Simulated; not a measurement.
**Fluorite-type ScH2, an end member of the NbH2–ScH2 series (96 atoms): geometry optimisation**

Aim: bring fluorite-type ScH2, an end member of the NbH2–ScH2 series (96 atoms) to a nearby minimum of the energy and see what moves.

Method: Kohn-Sham DFT, LDA, PAW (set soft_2), plane waves.

## (1) Starting point

The cell holds 96 atoms: 32 Sc and 64 H. Cell: a = 9.566 Å, b = 9.566 Å, c = 9.566 Å, α = 90.0°, β = 90.0°, γ = 90.0°. It derives from NbH2 (fluorite-type), repeated 2×2×2. Fluorite-type NbH2, 2 x 2 x 2 conventional cells, 32 of 32 Nb sites given to Sc at random (x = 1.000), lattice by Vegard's rule (a = 4.783 Å); every coordinate displaced by a Gaussian of 0.02 Å.

## (2) Relaxation

With the cell held, the atoms are moved downhill towards a nearby minimum.

File input.yaml:

```yaml
crystal:
  lattice:
    - [9.5664, 0.0, 0.0]
    - [0.0, 9.5664, 0.0]
    - [0.0, 0.0, 9.5664]
  atoms:
    - { symbol: Sc, position: [0.00236, 0.00254, 0.99607] }
    - { symbol: H, position: [0.12304, 0.12458, 0.12674] }
    - { symbol: H, position: [0.37763, 0.3758, 0.37775] }
    - { symbol: Sc, position: [0.00213, 0.24983, 0.24716] }
    [... 86 atom lines left out ...]
    - { symbol: Sc, position: [0.74722, 0.50368, 0.75308] }
    - { symbol: H, position: [0.87429, 0.62535, 0.87673] }
    - { symbol: H, position: [0.62404, 0.87584, 0.62166] }
    - { symbol: Sc, position: [0.75021, 0.74968, 0.50196] }
    - { symbol: H, position: [0.87522, 0.87569, 0.6256] }
    - { symbol: H, position: [0.6245, 0.62587, 0.87246] }
kpoints:
  mp_grid: { grid: [2, 2, 2] }
hamiltonian:
  xc: lda
scf:
  occupations: { method: gaussian, width: 0.05 }
output:
  forces: true
relax:
  f_tol: 0.05
  max_steps: 42
```

The run is started by

```bash
$ dft run input.yaml --threads 4 --pin off --max-ram 8192MiB --backend cpu --events-out ev --progress --plain --runs-dir out
```

The job ended after 74 s (4 threads of Intel Xeon 6975P-C (Granite Rapids), shared host; peak memory 5.7 GiB; 4.4 min of CPU time).

The steps of the relaxation:

```csv
step,energy less that of the first step (eV),largest force component (eV/Å)
1,0.0000,0.4813
2,0.7352,0.8049
3,-0.3142,0.0120
```

Relaxation step 2 was tried and not accepted.

The atoms that moved most (Å):

```csv
atom,dx,dy,dz,length
H44,-0.022,-0.033,0.054,0.067
Sc37,0.051,-0.030,0.026,0.064
H32,-0.041,0.028,0.040,0.064
H26,0.021,0.015,-0.051,0.057
H56,0.029,0.003,-0.042,0.051
Sc1,-0.025,-0.022,0.038,0.051
Sc52,-0.045,0.005,0.019,0.049
Sc91,0.024,-0.033,-0.028,0.049
```

The relaxation changed the energy by -3.27 meV/atom, and atoms moved by 0.033 Å r.m.s., 0.067 Å at most.

## (3) Distances and neighbours after relaxation

Density 2.85 g/cm³, 9.120 Å³ an atom.

g(r), total and by pair (bins of 0.1 Å):

```csv
r (Å),total,H-H,H-Sc,Sc-Sc
1.95,0.00,0.00,0.00,0.00
2.05,8.99,0.00,20.20,0.00
2.15,0.00,0.00,0.00,0.00
2.25,0.00,0.00,0.00,0.00
2.35,5.15,11.60,0.00,0.00
2.45,0.00,0.00,0.00,0.00
2.55,0.00,0.00,0.00,0.00
2.65,0.00,0.00,0.00,0.00
2.75,0.00,0.00,0.00,0.00
2.85,0.00,0.00,0.00,0.00
2.95,0.00,0.00,0.00,0.00
3.05,0.00,0.00,0.00,0.00
3.15,0.00,0.00,0.00,0.00
3.25,0.00,0.00,0.00,0.00
3.35,7.65,11.50,0.00,22.90
3.45,0.00,0.00,0.00,0.00
3.55,0.00,0.00,0.00,0.00
3.65,0.00,0.00,0.00,0.00
3.75,0.00,0.00,0.00,0.00
3.85,0.00,0.00,0.00,0.00
3.95,7.35,0.00,16.50,0.00
4.05,0.00,0.00,0.00,0.00
4.15,2.27,5.12,0.00,0.00
4.25,0.00,0.00,0.00,0.00
4.35,0.00,0.00,0.00,0.00
4.45,0.00,0.00,0.00,0.00
4.55,0.00,0.00,0.00,0.00
4.65,0.00,0.00,0.00,0.00
4.75,1.91,2.86,0.00,5.73
4.85,0.00,0.00,0.00,0.00
4.95,0.00,0.00,0.00,0.00
5.05,0.00,0.00,0.00,0.00
5.15,0.00,0.00,0.00,0.00
5.25,4.25,0.00,9.57,0.00
5.35,4.09,9.21,0.00,0.00
5.45,0.00,0.00,0.00,0.00
5.55,0.00,0.00,0.00,0.00
5.65,0.00,0.00,0.00,0.00
5.75,0.00,0.00,0.00,0.00
5.85,5.05,7.57,0.00,15.10
5.95,0.00,0.00,0.00,0.00
6.05,0.00,0.00,0.00,0.00
6.15,0.00,0.00,0.00,0.00
6.25,4.00,0.00,8.99,0.00
```

Bonds by pair of elements; cutoffs follow the first minimum of g(r), held within bounds set by covalent radii, and pairs that aren't listed don't count as bonded:

```csv
pair A-B,cutoff (Å),bonds,mean length (Å),spread (Å),shortest (Å),B about A,A about B
H-Sc,2.48,256,2.07,0.001,2.07,4,8
```

How many atoms have how many bonded neighbours:

```csv
element,mean,4,8
H,4,64,0
Sc,8,0,32
```

Bond angles, per cent of each kind in bins of 5°:

```csv
angle (°),H-Sc-H,Sc-H-Sc
70–75,42.9,0.0
75–80,0.0,0.0
80–85,0.0,0.0
85–90,0.0,0.0
90–95,0.0,0.0
95–100,0.0,0.0
100–105,0.0,0.0
105–110,42.9,100.0
110–115,0.0,0.0
115–120,0.0,0.0
120–125,0.0,0.0
125–130,0.0,0.0
130–135,0.0,0.0
135–140,0.0,0.0
140–145,0.0,0.0
145–150,0.0,0.0
150–155,0.0,0.0
155–160,0.0,0.0
160–165,0.0,0.0
165–170,0.0,0.0
170–175,0.0,0.0
175–180,14.3,0.0
```

Bond angles (no mean is given where the spread exceeds 20°):

```csv
angle,count,mean (°),spread (°)
H-Sc-H,896,-,-
Sc-H-Sc,384,110,0
```

For some of the pairs, g(r) has its first main peak near 2.38 Å (H-H), 2.08 Å (H-Sc) and 3.38 Å (Sc-Sc). By these cutoffs all H atoms have 4 and all Sc atoms have 8 bonded neighbours.

## (4) Single point at the relaxed geometry

One more single point at the end of the walk gives the fuller output and checks the residual forces.

File input.yaml:

```yaml
crystal:
  lattice:
    - [9.5664, 0.0, 0.0]
    - [0.0, 9.5664, 0.0]
    - [0.0, 0.0, 9.5664]
  atoms:
    - { symbol: Sc, position: [0.99975, 0.0002, 9.0e-05] }
    - { symbol: H, position: [0.12465, 0.12522, 0.12523] }
    - { symbol: H, position: [0.37491, 0.37524, 0.37521] }
    - { symbol: Sc, position: [0.9998, 0.25023, 0.25012] }
    [... 86 atom lines left out ...]
    - { symbol: Sc, position: [0.74973, 0.50027, 0.75017] }
    - { symbol: H, position: [0.87475, 0.62523, 0.87519] }
    - { symbol: H, position: [0.62475, 0.87523, 0.62503] }
    - { symbol: Sc, position: [0.74981, 0.75026, 0.50016] }
    - { symbol: H, position: [0.87479, 0.87521, 0.62518] }
    - { symbol: H, position: [0.62477, 0.62524, 0.87499] }
kpoints:
  mp_grid: { grid: [2, 2, 2] }
hamiltonian:
  xc: lda
scf:
  occupations: { method: gaussian, width: 0.05 }
output:
  forces: true
  stress: true
  populations: true
  dos:
    method: { smearing: { sigma: 0.08 } }
    de: 0.1
    projected: { site_lists: { H: [H], Sc: [Sc] } }
  eigenvalues: true
  write_density: true
  write_potential: true
  volumetric_format: npy
```

Run time: 40 s. Hardware: 4 threads; peak memory 5.6 GiB; 2.4 min of CPU time.

Read from the output:

| Item | Value |
| --- | --- |
| free energy | -67922.5239 eV |
| free energy per atom | -707.5263 eV/atom |
| SCF cycles | 6 |
| pressure | -6.298 GPa |
| r.m.s. force component | 0.00297 eV/Å |
| longest force | 0.01343 eV/Å |
| Fermi energy | 8.771 eV |
| levels partly filled by over 2 per cent | 24 |
| spilling of the projection | 0.004816 |

Löwdin charges by element (they lack the spilled electrons, 0.021 e an atom on average):

```csv
element,coordination,atoms,mean charge (e),spread,least,most
H,all,64,-0.239,0,-0.240,-0.239
Sc,all,32,0.542,1.0e-4,0.541,0.542
```

States in the cell by windows of 0.5 eV, zero at the Fermi level; the larger projections on atomic orbitals stand beside the total:

```csv
from (eV),to (eV),total,Sc d,H s,Sc s
-10,-9,0.0,0.0,0.0,0.0
-9,-8.5,0.3,0.0,0.1,0.1
-8.5,-8,1.5,0.0,0.7,0.8
-8,-7.5,3.9,0.1,1.9,2.0
-7.5,-7,2.2,0.1,1.1,1.0
-7,-6.5,9.5,0.6,5.2,3.4
-6.5,-6,3.3,0.4,1.8,1.0
-6,-5.5,9.6,2.4,5.2,1.9
-5.5,-5,20.0,4.6,12.4,2.5
-5,-4.5,11.2,4.2,6.3,0.4
-4.5,-4,39.1,12.3,25.6,0.0
-4,-3.5,12.9,4.5,8.0,0.1
-3.5,-3,7.8,3.8,4.0,0.0
-3,-2.5,2.0,0.9,1.1,0.0
-2.5,-2,3.0,1.4,1.6,0.0
-2,-1.5,1.4,1.0,0.3,0.1
-1.5,-1,5.5,4.6,0.5,0.3
-1,-0.5,7.6,6.8,0.3,0.2
-0.5,0,19.1,17.5,0.3,0.3
0,0.5,4.9,4.4,0.1,0.1
0.5,1,18.7,17.5,0.2,0.2
1,1.5,26.7,26.2,0.1,0.0
1.5,2,20.2,19.5,0.1,0.2
```

The curve was stored every 0.10 eV, coarse against its broadening of 0.08 eV, so these counts are rough.

The stored curve holds about 160 of the 416 electrons; the rest, give or take the few that broadening carries across the Fermi level, lie in deeper levels below its range.

The levels nearest the highest filled one (over half full), pooled over k-points and spins:

```csv
level less the highest filled one (eV),occupation
-7.0e-4,1.49
-6.0e-4,1.49
-4.0e-4,1.49
-4.0e-4,1.49
-1.0e-4,1.48
0,1.48
0.331,0
0.331,0
0.331,0
0.331,0
0.331,0
0.331,0
```

Mean Löwdin charges: H -0.24, Sc +0.54 e (they miss 0.48 % of the electrons, so they add up to more than the cell's charge). Within 0.4 eV of the Fermi level the largest share is Sc d (97 % of the projected weight).

## (5) Outcome

```yaml
energy_change_in_the_relaxation: -3.273 meV/atom
r_m_s_displacement: 0.033 Å
largest_displacement: 0.067 Å
free_energy_per_atom: -707.5263 eV/atom
density: 2.851 g/cm³
pressure: -6.298 GPa
r_m_s_force_component: 0.00297 eV/Å
wall_time_of_the_2_dft_runs: 1.9 min
```

Relaxation lowers the energy by 3.27 meV/atom and moves atoms by 0.033 Å r.m.s. By the final cutoffs no bond was broken or made. The r.m.s. move is of the size of the random displacements put into the start (0.035 Å r.m.s. in three dimensions). From the first step to the last the energy fell by 0.314 eV, and the largest move was 0.07 Å (H44). Counting bonds as in the table, all H atoms have 4 and all Sc atoms have 8 bonded neighbours. Levels near the Fermi energy are neither full nor empty under the smearing, so no gap is quoted.

What to keep in mind: The pressure of -6.3 GPa shows the cell to be stretched for this functional.

[Logs are printed without paths, hosts, clocks, repeated set-up lines and the standing remarks that a program may print on its own settings, such as how far it seeks lower states.]

[Hosts, paths, dates, database ids (printed as entryN), source tags and the programs' standing remarks are cut or masked in the printed files.]
